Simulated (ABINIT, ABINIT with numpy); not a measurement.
# Zero-point renormalisation of the gap of SiC (Moissanite 3C) by perturbation theory, part 2 of 2

Wanted: Fan–Migdal and Debye–Waller terms at the band edges of SiC (Moissanite 3C), and their convergence with the wavevector mesh.

ABINIT 10.8.3; DFT PBE, scalar-relativistic, plane waves, PseudoDojo norm-conserving pseudopotentials.

So far. Step 3 (Linear response on the coarse mesh): The ε∞ is isotropic, 7.06. Step 6 (Self-energy, k-mesh 8×8×8, fine mesh 8×8×8): On the mass shell the zero-point shift moves by +83 meV from the mesh before.

## 7. Self-energy, k-mesh 16×16×16, fine mesh 16×16×16

A denser mesh for the sum, with the potentials interpolated from the coarse one.

eph_q16.abi

```
# electron-phonon self-energy
optdriver 7
eph_task 4
getddb_filepath "merged_DDB"
getdvdb_filepath "merged_DVDB"
getwfk_filepath "nscf16_14o_WFK"
getpot_filepath "gso_POT"
ddb_ngqpt 4 4 4
eph_ngqpt_fine 16 16 16
eph_stern 1
eph_intmeth 1
zcut 0.01 eV
tmesh 0.0 100.0 9
gw_qprange 0
symsigma 1
eph_frohl_ntheta 12
nfreqsp 241
freqspmax 2.4 eV
prtphdos 0
mixprec 1
boxcutmin 1.1
tolwfr 1.0d-14

# basis, mesh and filling
ecut 41.0
ngkpt 16 16 16
nshiftk 1
shiftk 0.0 0.0 0.0
istwfk *1
occopt 1
nband 14
nstep 100
diemac 9.0
prtebands 0
prtgsr 0

# cell and atoms
acell 3*1.0 Angstrom
rprim 
    -2.179 0.0 2.179
    0.0 2.179 2.179
    -2.179 2.179 0.0
ntypat 2
znucl 14 6
natom 2
typat 1 2
xred 
    0.0 0.0 0.0
    0.25 0.25 0.25
pp_dirpath "./pseudo"
pseudos "Si.upf, C.upf"
```

Command:

```bash
$ OMP_NUM_THREADS=1 mpirun -n 5 abinit eph_q16.abi > eph_q16.log
```

Numbers of over 12 decimals in the logs are rounded to 6 here.

The program printed:

```text
- input  file    -> eph_q16.abi
- output file    -> eph_q16.abo
- root for input  files -> eph_q16i
- root for output files -> eph_q16o

 Symmetries : space group F-4 3 m (#216); Bravais cF (face-center cubic)
================================================================================
 Values of the parameters that define the memory need of the present run
     intxc =       0    ionmov =       0      iscf =       7    lmnmax =       6
     lnmax =       6     mgfft =      20  mpssoang =       3    mqgrid =    3001
[...]
tolwfr      1.00000000E-14
            tmesh      0.00000000E+00  1.00000000E+02  9.00000000E+00
            typat      1  2
           xangst      0.0000000000E+00  0.0000000000E+00  0.0000000000E+00
[...]
xcart      0.0000000000E+00  0.0000000000E+00  0.0000000000E+00
                      -2.0588566142E+00  2.0588566142E+00  2.0588566142E+00
             xred      0.0000000000E+00  0.0000000000E+00  0.0000000000E+00
                       2.5000000000E-01  2.5000000000E-01  2.5000000000E-01
             zcut      3.67493222E-04 Hartree
            znucl       14.00000    6.00000

================================================================================
```

It took 40 s on 5 MPI ranks of Intel Xeon at 2.80GHz (Skylake/Cascade Lake), shared host; peak memory 0.15 GiB; 3.3 min of CPU time.

Bands 1 to 4 are filled; E_QP and Z are left blank where the level sits near a pole and the linearised equation fails. Self energy, by row:

```
T (K)   k1   k2  k3  band  E_KS (eV)  E_QP (eV)  E_QP - E_KS (eV)  Re Sigma(E_KS) (eV)  Im Sigma(E_KS) (eV)      Z  Fan-Migdal (eV)  Debye-Waller (eV)
    0    0    0   0     2      6.834      6.927             0.092                0.112               -0.002  0.823           -1.336              1.448
    0    0    0   0     3      6.834      6.927             0.092                0.112               -0.002  0.823           -1.336              1.448
    0    0    0   0     4      6.834      6.927             0.092                0.112               -0.002  0.823           -1.336              1.448
    0    0    0   0     5      13.06          -                 -               -0.141               -0.088      -           -0.404              0.263
  300    0    0   0     2      6.834      6.942             0.108                 0.13               -0.005  0.833           -1.816              1.946
  300    0    0   0     3      6.834      6.942             0.108                 0.13               -0.005  0.833           -1.816              1.946
  300    0    0   0     4      6.834      6.942             0.108                 0.13               -0.005  0.833           -1.816              1.946
  300    0    0   0     5      13.06          -                 -                -0.17               -0.112      -           -0.525              0.355
  600    0    0   0     2      6.834      6.974             0.139                0.176               -0.013  0.791           -2.847              3.023
  600    0    0   0     3      6.834      6.974             0.139                0.176               -0.013  0.791           -2.847              3.023
  600    0    0   0     4      6.834      6.974             0.139                0.176               -0.013  0.791           -2.847              3.023
  600    0    0   0     5      13.06          -                 -               -0.243               -0.166      -           -0.796              0.553
    0  0.5  0.5   0     3      3.643      3.656             0.012                0.019               -0.063  0.653            -0.87              0.888
    0  0.5  0.5   0     4      3.643      3.656             0.012                0.019               -0.063  0.653            -0.87              0.888
    0  0.5  0.5   0     5      8.196      8.137             -0.06               -0.064               -0.001  0.941           -0.135              0.071
  300  0.5  0.5   0     3      3.643      3.655             0.012                0.019                -0.07  0.623           -1.178              1.197
  300  0.5  0.5   0     4      3.643      3.655             0.012                0.019                -0.07  0.623           -1.178              1.197
  300  0.5  0.5   0     5      8.196       8.13            -0.066               -0.071               -0.001   0.93           -0.177              0.106
  600  0.5  0.5   0     3      3.643      3.655             0.012                0.023               -0.092  0.505           -1.841              1.864
  600  0.5  0.5   0     4      3.643      3.655             0.012                0.023               -0.092  0.505           -1.841              1.864
  600  0.5  0.5   0     5      8.196      8.111            -0.086               -0.096               -0.001  0.889           -0.272              0.175
```

Non-adiabatic Allen-Heine-Cardona theory, fixed cell. Table of shift of the fundamental gap, on the mass shell by temperature:

```csv
temperature (K),"shift of the fundamental gap, on the mass shell (meV)"
0,-176
100,-177
200,-185
300,-201
400,-221
500,-246
600,-272
700,-301
800,-331
```

On the mass shell the zero-point shift moves by +21 meV from the mesh before.

## 8. Bands for the sum, k-mesh 24×24×24

The geometry of step 4 again, with the k-mesh changed.

nscf24_14.abi

```
# bands on the mesh of the sum
iscf -2
getden_filepath "gso_DEN"
tolwfr 1.0d-16
nbdbuf 4
prtwf 1

# basis, mesh and filling
ecut 41.0
ngkpt 24 24 24
nshiftk 1
shiftk 0.0 0.0 0.0
istwfk *1
occopt 1
nband 18
nstep 100
diemac 9.0
prtebands 0
prtgsr 0

# cell and atoms
acell 3*1.0 Angstrom
rprim 
    -2.179 0.0 2.179
    0.0 2.179 2.179
    -2.179 2.179 0.0
ntypat 2
znucl 14 6
natom 2
typat 1 2
xred 
    0.0 0.0 0.0
    0.25 0.25 0.25
pp_dirpath "./pseudo"
pseudos "Si.upf, C.upf"
```

The mesh is denser.

Command:

```bash
$ OMP_NUM_THREADS=1 mpirun -n 5 abinit nscf24_14.abi > nscf24_14.log
```

The program printed:

```text
- input  file    -> nscf24_14.abi
- output file    -> nscf24_14.abo
- root for input  files -> nscf24_14i
- root for output files -> nscf24_14o

 Symmetries : space group F-4 3 m (#216); Bravais cF (face-center cubic)
================================================================================
 Values of the parameters that define the memory need of the present run
     intxc =       0    ionmov =       0      iscf =      -2    lmnmax =       6
     lnmax =       6     mgfft =      36  mpssoang =       3    mqgrid =    3001
[...]
[...]
                       outvars : Printing only first  50 k-points.
           xangst      0.0000000000E+00  0.0000000000E+00  0.0000000000E+00
[...]
xcart      0.0000000000E+00  0.0000000000E+00  0.0000000000E+00
                      -2.0588566142E+00  2.0588566142E+00  2.0588566142E+00
             xred      0.0000000000E+00  0.0000000000E+00  0.0000000000E+00
                       2.5000000000E-01  2.5000000000E-01  2.5000000000E-01
            znucl       14.00000    6.00000

================================================================================
```

Elapsed: 2.5 min, on 5 MPI ranks; peak memory 0.12 GiB; 12 min of CPU time.

## 9. Self-energy, k-mesh 24×24×24, fine mesh 24×24×24

A denser mesh for the sum, with the potentials interpolated from the coarse one.

eph_q24.abi, as its differences from eph_q16.abi of step 7:

```diff
@@ -5,6 +5,6 @@
 getdvdb_filepath "merged_DVDB"
-getwfk_filepath "nscf16_14o_WFK"
+getwfk_filepath "nscf24_14o_WFK"
 getpot_filepath "gso_POT"
 ddb_ngqpt 4 4 4
-eph_ngqpt_fine 16 16 16
+eph_ngqpt_fine 24 24 24
 eph_stern 1
@@ -25,3 +25,3 @@
 ecut 41.0
-ngkpt 16 16 16
+ngkpt 24 24 24
 nshiftk 1
```

Command:

```bash
$ OMP_NUM_THREADS=1 mpirun -n 5 abinit eph_q24.abi > eph_q24.log
```

The program printed:

```text
- input  file    -> eph_q24.abi
- output file    -> eph_q24.abo
- root for input  files -> eph_q24i
- root for output files -> eph_q24o

 Symmetries : space group F-4 3 m (#216); Bravais cF (face-center cubic)
================================================================================
 Values of the parameters that define the memory need of the present run
     intxc =       0    ionmov =       0      iscf =       7    lmnmax =       6
     lnmax =       6     mgfft =      20  mpssoang =       3    mqgrid =    3001
[...]
tolwfr      1.00000000E-14
            tmesh      0.00000000E+00  1.00000000E+02  9.00000000E+00
            typat      1  2
           xangst      0.0000000000E+00  0.0000000000E+00  0.0000000000E+00
[...]
xcart      0.0000000000E+00  0.0000000000E+00  0.0000000000E+00
                      -2.0588566142E+00  2.0588566142E+00  2.0588566142E+00
             xred      0.0000000000E+00  0.0000000000E+00  0.0000000000E+00
                       2.5000000000E-01  2.5000000000E-01  2.5000000000E-01
             zcut      3.67493222E-04 Hartree
            znucl       14.00000    6.00000

================================================================================
```

It took 1.9 min on 5 MPI ranks; peak memory 0.26 GiB; 9.4 min of CPU time.

Bands 1 to 4 are filled; E_QP and Z are left blank where the level sits near a pole and the linearised equation fails. Self energy, by row:

| T (K) | k1 | k2 | k3 | band | E_KS (eV) | E_QP (eV) | E_QP - E_KS (eV) | Re Sigma(E_KS) (eV) | Im Sigma(E_KS) (eV) | Z | Fan-Migdal (eV) | Debye-Waller (eV) |
| --- | --- | --- | --- | --- | --- | --- | --- | --- | --- | --- | --- | --- |
| 0 | 0 | 0 | 0 | 2 | 6.834 | 6.924 | 0.089 | 0.111 | -0.003 | 0.803 | -1.339 | 1.45 |
| 0 | 0 | 0 | 0 | 3 | 6.834 | 6.924 | 0.089 | 0.111 | -0.003 | 0.803 | -1.339 | 1.45 |
| 0 | 0 | 0 | 0 | 4 | 6.834 | 6.924 | 0.089 | 0.111 | -0.003 | 0.803 | -1.339 | 1.45 |
| 0 | 0 | 0 | 0 | 5 | 13.06 | 12.96 | -0.094 | -0.14 | -0.049 | 0.67 | -0.404 | 0.264 |
| 300 | 0 | 0 | 0 | 2 | 6.834 | 6.936 | 0.101 | 0.129 | -0.006 | 0.781 | -1.838 | 1.967 |
| 300 | 0 | 0 | 0 | 3 | 6.834 | 6.936 | 0.101 | 0.129 | -0.006 | 0.781 | -1.838 | 1.967 |
| 300 | 0 | 0 | 0 | 4 | 6.834 | 6.936 | 0.101 | 0.129 | -0.006 | 0.781 | -1.838 | 1.967 |
| 300 | 0 | 0 | 0 | 5 | 13.06 | 12.96 | -0.097 | -0.172 | -0.065 | 0.564 | -0.531 | 0.359 |
| 600 | 0 | 0 | 0 | 2 | 6.834 | 6.956 | 0.121 | 0.178 | -0.017 | 0.682 | -2.888 | 3.066 |
| 600 | 0 | 0 | 0 | 3 | 6.834 | 6.956 | 0.121 | 0.178 | -0.017 | 0.682 | -2.888 | 3.066 |
| 600 | 0 | 0 | 0 | 4 | 6.834 | 6.956 | 0.121 | 0.178 | -0.017 | 0.682 | -2.888 | 3.066 |
| 600 | 0 | 0 | 0 | 5 | 13.06 | - | - | -0.25 | -0.106 | - | -0.811 | 0.561 |
| 0 | 0.5 | 0.5 | 0 | 3 | 3.643 | - | - | 0.033 | -0.069 | - | -0.856 | 0.889 |
| 0 | 0.5 | 0.5 | 0 | 4 | 3.643 | - | - | 0.033 | -0.069 | - | -0.856 | 0.889 |
| 0 | 0.5 | 0.5 | 0 | 5 | 8.196 | 8.139 | -0.057 | -0.061 | -0.001 | 0.926 | -0.133 | 0.071 |
| 300 | 0.5 | 0.5 | 0 | 3 | 3.643 | - | - | 0.035 | -0.083 | - | -1.176 | 1.21 |
| 300 | 0.5 | 0.5 | 0 | 4 | 3.643 | - | - | 0.035 | -0.083 | - | -1.176 | 1.21 |
| 300 | 0.5 | 0.5 | 0 | 5 | 8.196 | 8.133 | -0.064 | -0.07 | -0.001 | 0.906 | -0.177 | 0.107 |
| 600 | 0.5 | 0.5 | 0 | 3 | 3.643 | - | - | 0.036 | -0.123 | - | -1.854 | 1.891 |
| 600 | 0.5 | 0.5 | 0 | 4 | 3.643 | - | - | 0.036 | -0.123 | - | -1.854 | 1.891 |
| 600 | 0.5 | 0.5 | 0 | 5 | 8.196 | 8.118 | -0.078 | -0.101 | -0.006 | 0.777 | -0.279 | 0.178 |

Non-adiabatic Allen-Heine-Cardona theory, fixed cell. Table of shift of the fundamental gap, on the mass shell by temperature:

```csv
temperature (K),"shift of the fundamental gap, on the mass shell (meV)"
0,-172
100,-175
200,-183
300,-199
400,-222
500,-249
600,-279
700,-311
800,-344
```

On the mass shell the zero-point shift moves by +4 meV from the mesh before.

## 10. Self-energy on 24×24×24, no Fröhlich term, k-mesh 24×24×24, fine mesh 24×24×24

eph_q24-nofrohl.abi, as its differences from eph_q24.abi of step 9:

```diff
@@ -15,3 +15,3 @@
 symsigma 1
-eph_frohl_ntheta 12
+eph_frohl_ntheta 0
 nfreqsp 241
```

Command:

```bash
$ OMP_NUM_THREADS=1 mpirun -n 5 abinit eph_q24-nofrohl.abi > eph_q24-nofrohl.log
```

The program printed:

```text
- input  file    -> eph_q24-nofrohl.abi
- output file    -> eph_q24-nofrohl.abo
- root for input  files -> eph_q24-nofrohli
- root for output files -> eph_q24-nofrohlo

 Symmetries : space group F-4 3 m (#216); Bravais cF (face-center cubic)
================================================================================
 Values of the parameters that define the memory need of the present run
     intxc =       0    ionmov =       0      iscf =       7    lmnmax =       6
     lnmax =       6     mgfft =      20  mpssoang =       3    mqgrid =    3001
[...]
tolwfr      1.00000000E-14
            tmesh      0.00000000E+00  1.00000000E+02  9.00000000E+00
            typat      1  2
           xangst      0.0000000000E+00  0.0000000000E+00  0.0000000000E+00
[...]
xcart      0.0000000000E+00  0.0000000000E+00  0.0000000000E+00
                      -2.0588566142E+00  2.0588566142E+00  2.0588566142E+00
             xred      0.0000000000E+00  0.0000000000E+00  0.0000000000E+00
                       2.5000000000E-01  2.5000000000E-01  2.5000000000E-01
             zcut      3.67493222E-04 Hartree
            znucl       14.00000    6.00000

================================================================================
```

It took 2 min on 5 MPI ranks; peak memory 0.26 GiB.

Numbers from this step:

- zero-point shift, linearised: -125 meV
- zero-point shift on the mass shell: -148 meV
- valence shift: 99 meV, on the mass shell, 0 K
- conduction shift: -49 meV, on the mass shell, 0 K
- gap shift at 300 K: -175 meV

Bands 1 to 4 are filled; E_QP and Z are left blank where the level sits near a pole and the linearised equation fails. Self energy, by row:

```csv
T (K),k1,k2,k3,band,E_KS (eV),E_QP (eV),E_QP - E_KS (eV),Re Sigma(E_KS) (eV),Im Sigma(E_KS) (eV),Z,Fan-Migdal (eV),Debye-Waller (eV)
0,0,0,0,2,6.834,6.914,0.079,0.099,-0.003,0.803,-1.351,1.45
0,0,0,0,3,6.834,6.914,0.079,0.099,-0.003,0.803,-1.351,1.45
0,0,0,0,4,6.834,6.914,0.079,0.099,-0.003,0.803,-1.351,1.45
0,0,0,0,5,13.06,12.97,-0.086,-0.128,-0.049,0.67,-0.392,0.264
300,0,0,0,2,6.834,6.926,0.092,0.117,-0.006,0.781,-1.85,1.967
300,0,0,0,3,6.834,6.926,0.092,0.117,-0.006,0.781,-1.85,1.967
300,0,0,0,4,6.834,6.926,0.092,0.117,-0.006,0.781,-1.85,1.967
300,0,0,0,5,13.06,12.97,-0.09,-0.16,-0.065,0.564,-0.519,0.359
600,0,0,0,2,6.834,6.948,0.113,0.166,-0.017,0.682,-2.9,3.066
600,0,0,0,3,6.834,6.948,0.113,0.166,-0.017,0.682,-2.9,3.066
600,0,0,0,4,6.834,6.948,0.113,0.166,-0.017,0.682,-2.9,3.066
600,0,0,0,5,13.06,-,-,-0.237,-0.106,-,-0.799,0.561
0,0.5,0.5,0,3,3.643,-,-,0.021,-0.069,-,-0.869,0.889
0,0.5,0.5,0,4,3.643,-,-,0.021,-0.069,-,-0.869,0.889
0,0.5,0.5,0,5,8.196,8.151,-0.046,-0.049,-0.001,0.926,-0.121,0.071
300,0.5,0.5,0,3,3.643,-,-,0.023,-0.083,-,-1.188,1.21
300,0.5,0.5,0,4,3.643,-,-,0.023,-0.083,-,-1.188,1.21
300,0.5,0.5,0,5,8.196,8.144,-0.052,-0.058,-0.001,0.906,-0.165,0.107
600,0.5,0.5,0,3,3.643,-,-,0.024,-0.123,-,-1.867,1.891
600,0.5,0.5,0,4,3.643,-,-,0.024,-0.123,-,-1.867,1.891
600,0.5,0.5,0,5,8.196,8.128,-0.069,-0.089,-0.006,0.777,-0.267,0.178
```

Non-adiabatic Allen-Heine-Cardona theory, fixed cell. Shift of the fundamental gap, on the mass shell against temperature:

```
temperature (K)  shift of the fundamental gap, on the mass shell (meV)
              0                                                   -148
            100                                                   -150
            200                                                   -159
            300                                                   -175
            400                                                   -197
            500                                                   -225
            600                                                   -255
            700                                                   -286
            800                                                   -320
```

This run: without the analytic Froehlich term at the zone centre.

Side by side:

| quantity | this run | reference run on the same mesh | difference |
| --- | --- | --- | --- |
| zero-point shift on the mass shell (meV) | -148 | -172 | 24 |
| valence shift (meV, on the mass shell, 0 K) | 99 | 111 | -12 |
| conduction shift (meV, on the mass shell, 0 K) | -49 | -61 | 12 |
| gap shift at 300 K (meV) | -175 | -199 | 24 |

The two runs differ clearly in the conduction shift: -49 meV, on the mass shell, 0 K against -61 meV, on the mass shell, 0 K.

## 11. Convergence with the mesh

This step: DFT PBE, scalar-relativistic, plane waves, PseudoDojo norm-conserving pseudopotentials (ABINIT with numpy post-processing).

Hardware: a CPU of Intel Xeon at 2.80GHz (Skylake/Cascade Lake), shared host.

Fundamental gap on each mesh; potentials interpolated from the coarse mesh. Series, by row:

```csv
mesh of the sum,Kohn-Sham gap (eV),"zero-point shift, linearised quasiparticle equation (meV)",zero-point shift on the mass shell (meV),the same without the Froehlich term at the zone centre (meV),shift at 300 K on the mass shell (meV),CPU time with the phonons (s)
4x4x4,1.362,-205,-280,-150,-297,7209
8x8x8,1.362,-174,-197,-125,-220,7266
16x16x16,1.362,-152,-176,-139,-201,7599
24x24x24,1.362,-146,-172,-148,-199,8441
```

## 12. Summary of results

- Kohn–Sham gap: 1.36 eV
- zero-point shift of the gap, 4×4×4 wavevectors: -280 meV on the mass shell, -205 meV linearised
- zero-point shift of the gap, 8×8×8 wavevectors: -197 meV on the mass shell, -174 meV linearised
- zero-point shift of the gap, 16×16×16 wavevectors: -176 meV on the mass shell, -152 meV linearised
- zero-point shift of the gap, 24×24×24 wavevectors: -172 meV on the mass shell, -146 meV linearised
- shift at 300 K, densest mesh: -199 meV

Zero-point motion shifts the gap of SiC (Moissanite 3C) by -172 meV on the densest mesh, 13 % of the Kohn–Sham gap, and heating to 300 K adds -27 meV. The cell is of space group F-43m, at a pressure of 3 GPa at this level. On the densest mesh the valence top moves by +111 meV and the conduction bottom by -61 meV at 0 K. The last refinement of the mesh changed the shift by +4 meV, which is small against the shift. The Fröhlich pole makes the plain sum converge as a + b/N at large N. The last two meshes, N = 16 and 24, extrapolate to a = -166 meV, against -172 meV with the analytic term on the densest mesh; coarser meshes do not yet follow the law. Without the analytic Fröhlich term at the zone centre the densest mesh gives -148 meV against -172 meV with it. The difference is the size of the analytic term on this mesh. Thermal expansion and anharmonic terms are left out, and cutoffs and meshes are modest. On the mass shell means the self-energy taken at the Kohn–Sham level; linearised means that value times the weight Z.

[Launcher and loader lines and one remark on files are left out of these logs.]

[Logs are printed without paths, hosts, clocks, repeated set-up lines and the standing remarks that a program may print on its own settings, such as how far it seeks lower states.]

[Hosts, paths, dates, database ids (printed as entryN), source tags and the programs' standing remarks are cut or masked in the printed files.]
